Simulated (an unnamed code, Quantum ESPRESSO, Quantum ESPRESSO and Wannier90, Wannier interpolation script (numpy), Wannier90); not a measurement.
# MnPd: intrinsic Hall effects

Wanted: a Wannier model of MnPd with spin–orbit coupling, checked against the run, and its Hall response.

Calculated with Quantum ESPRESSO and Wannier90; PBE, plane waves, spinors with spin–orbit coupling; Wannier interpolation.

In doubt: a PseudoDojo file used here is known to give poor structures and forces, which bears on pressures, cells, forces and phonons.

**1. Set-up**

Symmetry: P4/mmm, No. 123, tetragonal system. The conventional cell has a = 2.877 Å, b = 2.877 Å, c = 3.585 Å, α = 90.00°, β = 90.00°, γ = 90.00°. Mn has 8 Pd at 2.71 Å and 4 Mn at 2.88 Å nearest. Nearest to Pd lie 8 Mn at 2.71 Å and 4 Pd at 2.88 Å. Farther neighbours are not listed.

The cell is taken from the Crystallography Open Database. 

**2. SCF on spinors**

Without spin–orbit coupling the anomalous Hall conductivity of a collinear magnet vanishes, so the run uses two-component states. It also sets the energy scale for the windows of the Wannier step. With the coupling on, the direction of the moments lowers the symmetry and decides which components may be finite.

Starting order: parallel moments, majority spin along (0.00, 0.00, 1.00).

scf.in reads:

```
&control
  calculation = 'scf', prefix = 'w', outdir = './tmp', pseudo_dir = './pseudo'
/
&system
  ibrav = 0, nat = 2, ntyp = 2
  ecutwfc = 82
  occupations = 'smearing', smearing = 'fd', degauss = 0.003675
  nbnd = 55
  noncolin = .true., lspinorb = .true.
  starting_magnetization(1) = 0.350, angle1(1) = 0.0000, angle2(1) = 0.0000
/
&electrons
  conv_thr = 1e-09, mixing_beta = 0.4, mixing_mode = 'plain', electron_maxstep = 100
/
CELL_PARAMETERS angstrom
 2.87700000 0.00000000 0.00000000
 0.00000000 2.87700000 0.00000000
 0.00000000 0.00000000 3.58500000
ATOMIC_SPECIES
 Mn 1.0 Mn.upf
 Pd 1.0 Pd.upf
ATOMIC_POSITIONS crystal
 Mn 0.00000000 0.00000000 0.00000000
 Pd 0.50000000 0.50000000 0.50000000
K_POINTS automatic
 7 7 6 0 0 0
```

On the command line:

```bash
$ OMP_NUM_THREADS=1 mpirun -n 2 pw.x -nk 2 -in scf.in > scf.out
```

Log:

```text
[excerpt: banner, timings and solver notes left out]
Program PWSCF v.7.5 starts
     bravais-lattice index     =            0
     lattice parameter (alat)  =       5.4367  a.u.
     unit-cell volume          =     200.2468 (a.u.)^3
     number of atoms/cell      =            2
     number of atomic types    =            2
     number of electrons       =        33.00
     number of Kohn-Sham states=           55
     kinetic-energy cutoff     =      82.0000  Ry
     charge density cutoff     =     328.0000  Ry
     scf convergence threshold =      1.0E-09
     mixing beta               =       0.4000
     number of iterations used =            8  plain     mixing
     Exchange-correlation= PBE
                           (   1   4   3   4   0   0   0)
     Noncollinear calculation with spin-orbit
     celldm(1)=   5.436742  celldm(2)=   0.000000  celldm(3)=   0.000000
     celldm(4)=   0.000000  celldm(5)=   0.000000  celldm(6)=   0.000000
     crystal axes: (cart. coord. in units of alat)
               a(1) = (   1.000000   0.000000   0.000000 )
               a(2) = (   0.000000   1.000000   0.000000 )
               a(3) = (   0.000000   0.000000   1.246090 )
     reciprocal axes: (cart. coord. in units 2 pi/alat)
               b(1) = (  1.000000  0.000000  0.000000 )
               b(2) = (  0.000000  1.000000  0.000000 )
               b(3) = (  0.000000  0.000000  0.802510 )
     PseudoPot. # 1 for Mn read from file:
     ./pseudo/Mn.upf
     Pseudo is Norm-conserving + core correction, Zval = 15.0
     Generated using ONCVPSP code by D. R. Hamann
     PseudoPot. # 2 for Pd read from file:
     ./pseudo/Pd.upf
     Pseudo is Norm-conserving + core correction, Zval = 18.0
     Generated using ONCVPSP code by D. R. Hamann
     atomic species   valence    mass     pseudopotential
     Mn               15.00     1.00000     Mn( 1.00)
     Pd               18.00     1.00000     Pd( 1.00)
     16 Sym. Ops., with inversion, found
   Cartesian axes
     site n.     atom                  positions (alat units)
         1        Mn     tau(   1) = (   0.0000000   0.0000000   0.0000000  )
         2        Pd     tau(   2) = (   0.5000000   0.5000000   0.6230448  )
     number of k points=    40  Fermi-Dirac smearing, width (Ry)=  0.0037
                       cart. coord. in units 2pi/alat
        k(    1) = (   0.0000000   0.0000000   0.0000000), wk =   0.0034014
        k(    2) = (   0.0000000   0.0000000   0.1337517), wk =   0.0068027
[... cut ...]
    15.4613  15.6888  16.0441  16.2082  16.2630  16.4466  16.6164  17.5044
    18.3226  18.5041  19.0845  19.8872  20.3028  20.4699  20.8448  21.8836
    25.0989  26.3693  26.3803  27.2842  27.6184  28.0592  29.4233  29.5422
    30.1162  30.3318  31.4121  31.8141  36.9902  37.6924  37.7374
          k = 0.4286 0.4286 0.2675 (  2515 PWs)   bands (ev):
   -67.2287 -66.9016 -63.5744 -59.6044 -35.9986 -35.8887 -33.0176 -32.5335
   -32.1067 -31.6546 -31.5194 -31.4067 -31.3310 -28.6430 -28.1583 -27.8947
    12.4950  12.8250  12.9011  13.0258  13.2432  13.4628  13.5847  14.5763
    14.6581  14.7595  15.7635  15.8860  16.1181  16.3310  16.4820  16.9517
    17.4832  17.8864  19.8302  20.3770  20.9071  22.4381  22.5091  23.7540
    24.8175  25.2141  25.8049  26.5092  26.7611  27.2642  27.7286  27.8662
    28.1686  28.4549  29.9758  30.5845  39.2461  39.7868  40.3984
          k = 0.4286 0.4286-0.4013 (  2526 PWs)   bands (ev):
   -67.2286 -66.9015 -63.5744 -59.6044 -35.9987 -35.8891 -33.0153 -32.5353
   -32.1059 -31.6568 -31.5202 -31.4102 -31.3296 -28.6447 -28.1602 -27.8955
    12.8049  12.9927  13.0842  13.2730  13.3888  13.5703  13.7477  14.1193
    14.1384  15.5644  15.5700  15.8669  16.1017  16.2564  16.3929  16.4670
    16.8057  17.7003  19.7853  20.3904  22.6822  22.8505  23.9885  24.1043
    24.8235  24.8723  25.3311  25.8958  25.9627  26.8259  26.9547  27.1082
    27.4733  28.7015  28.8047  29.2236  42.0357  42.4766  43.0675
     the Fermi energy is    17.5058 ev
!    total energy              =    -488.79728352 Ry
     estimated scf accuracy    <          5.9E-10 Ry
     smearing contrib. (-TS)   =      -0.00054252 Ry
     internal energy E=F+TS    =    -488.79674100 Ry
     The total energy is F=E-TS. E is the sum of the following terms:
     one-electron contribution =    -177.88817447 Ry
     hartree contribution      =     108.31414122 Ry
     xc contribution           =     -79.07918972 Ry
     ewald contribution        =    -340.14351803 Ry
     total magnetization       =     0.00     0.00     4.39 Bohr mag/cell
     absolute magnetization    =     4.49 Bohr mag/cell
     convergence has been achieved in  13 iterations
     XML data file, charge density, pseudopotentials, collected wavefunctions
     Called by init_run:
     Called by electrons:
     Called by c_bands:
     Called by *egterg:
     Called by h_psi:
                                        0.00s GPU  (     976 calls)
     General routines
     Parallel routines
=------------------------------------------------------------------------------=
   JOB DONE.
=------------------------------------------------------------------------------=
=------------------------------------------------------------------------------=
   JOB DONE.
=------------------------------------------------------------------------------=
```

The job ended after 78 s (2 MPI ranks of Arm Neoverse V2, shared host; 2.6 min of CPU time).

Read from the output:

```
Fermi energy           : 17.51 eV
magnetization          : 0, 0, 4.39 μB
absolute magnetization : 4.49 μB
```

Spin moment in the sphere by atom:

```tsv
atom	x (μB)	y (μB)	z (μB)	size
Mn1	0.00	0.00	3.94	3.94
Pd2	0.00	0.00	0.35	0.35
```

The run ends ferromagnetic, in the typed pattern.

**3. States along a path**

A path that lies mostly off the mesh serves as the test of the interpolation.

bands.in reads:

```
&control
  calculation = 'bands', prefix = 'w', outdir = './tmp', pseudo_dir = './pseudo', verbosity = 'low'
/
&system
  ibrav = 0, nat = 2, ntyp = 2
  ecutwfc = 82
  occupations = 'smearing', smearing = 'fd', degauss = 0.003675
  nbnd = 55
  noncolin = .true., lspinorb = .true.
  starting_magnetization(1) = 0.350, angle1(1) = 0.0000, angle2(1) = 0.0000
/
&electrons
  conv_thr = 1e-09, mixing_beta = 0.4, mixing_mode = 'plain', electron_maxstep = 100, diago_full_acc = .true.
/
CELL_PARAMETERS angstrom
 2.87700000 0.00000000 0.00000000
 0.00000000 2.87700000 0.00000000
 0.00000000 0.00000000 3.58500000
ATOMIC_SPECIES
 Mn 1.0 Mn.upf
 Pd 1.0 Pd.upf
ATOMIC_POSITIONS crystal
 Mn 0.00000000 0.00000000 0.00000000
 Pd 0.50000000 0.50000000 0.50000000
K_POINTS crystal_b
6
 0.00000000 0.00000000 0.00000000 10
 0.00000000 0.50000000 0.00000000 10
 0.50000000 0.50000000 0.00000000 10
 0.00000000 0.00000000 0.00000000 10
 0.00000000 0.00000000 0.50000000 10
 0.00000000 0.50000000 0.50000000 10
```

On the command line:

```bash
$ OMP_NUM_THREADS=1 mpirun -n 2 pw.x -nk 2 -in bands.in > bands.out
```

Log:

```text
[excerpt: banner, timings and solver notes left out]
[banner, memory and clock lines left out]
     bravais-lattice index     =            0
     lattice parameter (alat)  =       5.4367  a.u.
     unit-cell volume          =     200.2468 (a.u.)^3
     number of atoms/cell      =            2
     number of atomic types    =            2
     number of electrons       =        33.00
     number of Kohn-Sham states=           55
     kinetic-energy cutoff     =      82.0000  Ry
     charge density cutoff     =     328.0000  Ry
     Exchange-correlation= PBE
[...]
-67.2377 -66.9107 -63.5811 -59.6118 -35.9740 -35.8678 -32.9906 -32.5552
   -32.0792 -31.5920 -31.5004 -31.3942 -31.2612 -28.6075 -28.1606 -27.8487
    11.7203  12.2141  12.4106  13.0179  13.8337  13.8570  14.5775  14.6659
    14.8672  15.0041  15.4678  16.1174  16.3547  16.7658  16.7674  16.9984
    17.3800  17.5479  17.7150  17.9397  18.4709  19.7893  20.0426  20.2099
    22.8733  23.0717  24.4215  24.6688  33.3449  33.5205  33.5567  33.6338
    34.8184  36.1232  37.2042  37.3079  39.2254  39.5615  39.7973
     XML data file, pseudopotentials, collected wavefunctions
                                        0.00s GPU  (     964 calls)
                                        0.00s GPU  (     964 calls)
```

Elapsed: 51 s, on 2 MPI ranks; 1.7 min of CPU time.

**4. Non-self-consistent run**

This interface needs every point of a uniform mesh, without symmetry, and many empty states for the outer window.

nscf.in reads:

```
&control
  calculation = 'nscf', prefix = 'w', outdir = './tmp', pseudo_dir = './pseudo', verbosity = 'low'
/
&system
  ibrav = 0, nat = 2, ntyp = 2
  ecutwfc = 82
  occupations = 'smearing', smearing = 'fd', degauss = 0.003675
  nbnd = 90
  noncolin = .true., lspinorb = .true.
  starting_magnetization(1) = 0.350, angle1(1) = 0.0000, angle2(1) = 0.0000
  nosym = .true., noinv = .true.
/
&electrons
  conv_thr = 1e-09, mixing_beta = 0.4, mixing_mode = 'plain', electron_maxstep = 100, diago_full_acc = .true.
/
CELL_PARAMETERS angstrom
 2.87700000 0.00000000 0.00000000
 0.00000000 2.87700000 0.00000000
 0.00000000 0.00000000 3.58500000
ATOMIC_SPECIES
 Mn 1.0 Mn.upf
 Pd 1.0 Pd.upf
ATOMIC_POSITIONS crystal
 Mn 0.00000000 0.00000000 0.00000000
 Pd 0.50000000 0.50000000 0.50000000
K_POINTS crystal
100
 0.0000000000 0.0000000000 0.0000000000 0.01000000
 0.0000000000 0.0000000000 0.2500000000 0.01000000
 0.0000000000 0.0000000000 0.5000000000 0.01000000
 ... (the rest of the uniform mesh)
```

On the command line:

```bash
$ OMP_NUM_THREADS=1 mpirun -n 2 pw.x -nk 2 -in nscf.in > nscf.out
```

Log:

```text
[excerpt: banner, timings and solver notes left out]
[banner, memory and clock lines left out]
     bravais-lattice index     =            0
     lattice parameter (alat)  =       5.4367  a.u.
     unit-cell volume          =     200.2468 (a.u.)^3
     number of atoms/cell      =            2
     number of atomic types    =            2
     number of electrons       =        33.00
     number of Kohn-Sham states=           90
     kinetic-energy cutoff     =      82.0000  Ry
     charge density cutoff     =     328.0000  Ry
[...]
new r_m :   0.3888 (alat units)  2.1136 (a.u.) for type    2
     The potential is recalculated from file :
     ./tmp/w.save/charge-density
     Starting wfcs are   38 randomized atomic wfcs +   52 random wfcs
     Band Structure Calculation
     End of band structure calculation
     Number of k-points >= 100: set verbosity='high' to print the bands.
     the Fermi energy is    17.4470 ev
     (compare with:    17.5058 eV, computed in scf)
     XML data file, pseudopotentials, collected wavefunctions
                                        0.00s GPU  (    1842 calls)
                                        0.00s GPU  (    1842 calls)
```

It took 3.7 min on 2 MPI ranks; 7.4 min of CPU time.

**5. The interface to Wannier90**

Overlaps between neighbouring points give spreads and the position operator; the spin matrices serve the spin current.

pw2wan.in reads:

```
&inputpp
  outdir = './tmp', prefix = 'w', seedname = 'w'
  write_mmn = .true., write_amn = .true., write_spn = .true., spn_formatted = .true.
/
```

On the command line:

```bash
$ OMP_NUM_THREADS=1 mpirun -n 2 pw2wannier90.x -in pw2wan.in > pw2wannier90.out
```

Log:

```text
[excerpt: banner, timings and solver notes left out]
[banner, memory and clock lines left out]
     Reading nscf_save data
     ./tmp/w.save/
     IMPORTANT: XC functional enforced from input :
     Exchange-correlation= PBE
                           (   1   4   3   4   0   0   0)
     Any further DFT definition will be discarded
     Please, verify this is what you really want
     Reading collected, re-writing distributed wavefunctions
      Spin CASE ( non-collinear )
  Wannier mode is: standalone
  -----------------
  *** Reading nnkp
  -----------------
[...]
0.000000    0.000000    0.000000  1  1  1    1.000000
[... cut ...]
  *** Compute  A projections
  Number of local k points =      100
  AMN calculated
  ---------------
  *** Compute  M
  ---------------
  Number of local k points =      100
  MMN calculated
  ------------------
  *** Compute  Spin
  ------------------
  Number of local k points =      100
  SPIN calculated
  *** Orbital terms are not computed
  *** SHC terms are not computed
  ----------------
  *** Write bands
  ----------------
  *** Plot info is not printed
  *** Parity info is not printed
  ------------
  *** Stop pp
  ------------
     Internal routines:
     Internal routines:
```

It took 52 s on 2 MPI ranks; 1.7 min of CPU time.

**6. Wannier90**

The subspace is chosen for smoothness across the zone with the frozen states kept; with no localisation steps the functions are the projections of the trial orbitals on that subspace.

w.win reads:

```
num_wann = 36
num_bands = 74
exclude_bands = 1-16
dis_win_max = 61.93
dis_froz_max = 20.51
dis_num_iter = 100
dis_conv_tol = 1e-7
dis_mix_ratio = 0.8
num_iter = 0
conv_tol = 1e-6
conv_window = 4
num_print_cycles = 50
guiding_centres = true
spinors = true
spn_formatted = true
write_u_matrices = true
begin projections
f=0.000000,0.000000,0.000000:s;p;d
f=0.500000,0.500000,0.500000:s;p;d
end projections
begin unit_cell_cart
ang
 2.87700000 0.00000000 0.00000000
 0.00000000 2.87700000 0.00000000
 0.00000000 0.00000000 3.58500000
end unit_cell_cart
begin atoms_frac
Mn 0.00000000 0.00000000 0.00000000
Pd 0.50000000 0.50000000 0.50000000
end atoms_frac
mp_grid = 5 5 4
begin kpoints
 0.0000000000 0.0000000000 0.0000000000
 0.0000000000 0.0000000000 0.2500000000
 0.0000000000 0.0000000000 0.5000000000
 ... (the rest of the uniform mesh)
end kpoints
```

On the command line:

```bash
$ OMP_NUM_THREADS=1 mpirun -n 2 wannier90.x w > wannier90.out
```

Log:

```text
[excerpt: banners, tables of k-points and intermediate centres left out]
                                    SYSTEM
                                    ------
                              Lattice Vectors (Ang)
                    a_1     2.877000   0.000000   0.000000
                    a_2     0.000000   2.877000   0.000000
                    a_3     0.000000   0.000000   3.585000
                   Unit Cell Volume:      29.67351  (Ang^3)
                        Reciprocal-Space Vectors (Ang^-1)
                    b_1     2.183936   0.000000   0.000000
                    b_2     0.000000   2.183936   0.000000
                    b_3     0.000000   0.000000   1.752632
 *----------------------------------------------------------------------------*
 |   Site       Fractional Coordinate          Cartesian Coordinate (Ang)     |
 +----------------------------------------------------------------------------+
 | mn   1   0.00000   0.00000   0.00000   |    0.00000   0.00000   0.00000    |
 | pd   1   0.50000   0.50000   0.50000   |    1.43850   1.43850   1.79250    |
 *----------------------------------------------------------------------------*
                                ------------
                                K-POINT GRID
                                ------------
             Grid size =  5 x  5 x  4      Total points =  100
 *---------------------------------- MAIN ------------------------------------*
 |  Number of Wannier Functions               :                36             |
 |  Number of Objective Wannier Functions     :                36             |
 |  Number of input Bloch states              :                74             |
[... cut ...]
  WF centre and spread    4  (  0.000000,  0.000000, -0.000000 )     1.79852700
  WF centre and spread    5  ( -0.000000, -0.000000,  0.000000 )     1.63205116
  WF centre and spread    6  ( -0.000000, -0.000000,  0.000000 )     1.71894597
  WF centre and spread    7  ( -0.000000,  0.000000,  0.000000 )     1.63205116
  WF centre and spread    8  ( -0.000000, -0.000000, -0.000000 )     1.71894597
  WF centre and spread    9  ( -0.000000,  0.000000, -0.000000 )     0.56162152
  WF centre and spread   10  ( -0.000000, -0.000000, -0.000000 )     0.68371247
  WF centre and spread   11  (  0.000000, -0.000000,  0.000000 )     0.56032471
  WF centre and spread   12  (  0.000000,  0.000000, -0.000000 )     0.62114028
  WF centre and spread   13  ( -0.000000, -0.000000,  0.000000 )     0.56032471
  WF centre and spread   14  ( -0.000000,  0.000000, -0.000000 )     0.62114028
  WF centre and spread   15  ( -0.000000,  0.000000, -0.000000 )     0.56088950
  WF centre and spread   16  ( -0.000000, -0.000000, -0.000000 )     0.64866709
  WF centre and spread   17  ( -0.000000, -0.000000,  0.000000 )     0.56817064
  WF centre and spread   18  ( -0.000000, -0.000000,  0.000000 )     0.63440566
  WF centre and spread   19  (  1.438500,  1.438500,  1.792500 )     1.89001483
  WF centre and spread   20  (  1.438500,  1.438500,  1.792500 )     1.87392908
  WF centre and spread   21  (  1.438500,  1.438500,  1.792500 )     1.98557380
  WF centre and spread   22  (  1.438500,  1.438500,  1.792500 )     1.97864561
  WF centre and spread   23  (  1.438500,  1.438500,  1.792500 )     1.88395356
  WF centre and spread   24  (  1.438500,  1.438500,  1.792500 )     1.87155405
  WF centre and spread   25  (  1.438500,  1.438500,  1.792500 )     1.88395356
  WF centre and spread   26  (  1.438500,  1.438500,  1.792500 )     1.87155405
  WF centre and spread   27  (  1.438500,  1.438500,  1.792500 )     0.72908508
  WF centre and spread   28  (  1.438500,  1.438500,  1.792500 )     0.73069701
  WF centre and spread   29  (  1.438500,  1.438500,  1.792500 )     0.71294954
  WF centre and spread   30  (  1.438500,  1.438500,  1.792500 )     0.70823346
  WF centre and spread   31  (  1.438500,  1.438500,  1.792500 )     0.71294954
  WF centre and spread   32  (  1.438500,  1.438500,  1.792500 )     0.70823346
  WF centre and spread   33  (  1.438500,  1.438500,  1.792500 )     0.70669221
  WF centre and spread   34  (  1.438500,  1.438500,  1.792500 )     0.71164020
  WF centre and spread   35  (  1.438500,  1.438500,  1.792500 )     0.72056192
  WF centre and spread   36  (  1.438500,  1.438500,  1.792500 )     0.71838213
  Sum of centres and spreads ( 25.893000, 25.893000, 32.265000 )    42.03134225
         Spreads (Ang^2)       Omega I      =    23.872883430
        ================       Omega D      =     0.000044388
                               Omega OD     =    18.158414429
    Final Spread (Ang^2)       Omega Total  =    42.031342246
 Writing checkpoint file w.chk... done
 *---------------------------------------------------------------------------*
 |                               PLOTTING                                    |
 *---------------------------------------------------------------------------*
 *===========================================================================*
 *===========================================================================*
 All done: wannier90 exiting
```

Read from the output:

```
gauge-invariant spread : 23.87 Å²
diagonal spread        : 4.44e-5 Å²
off-diagonal spread    : 18.16 Å²
total spread           : 42.03 Å²
```

(Continued in part 2 of 3.)

[Logs and program files are shortened in this print: banners, set-up blocks, solver, clock and traceback lines can be left out without a mark of their own.]

[Logs are printed without paths, hosts, clocks, repeated set-up lines and the standing remarks that a program may print on its own settings, such as how far it seeks lower states.]

[Hosts, paths, dates, database ids (printed as entryN), source tags and the programs' standing remarks are cut or masked in the printed files.]

[Where a cell is said to come from a database of computed structures, the database is the Materials Project.]

[Lattice constants of own cells that a recipe calls measured were typed without a cited source.]
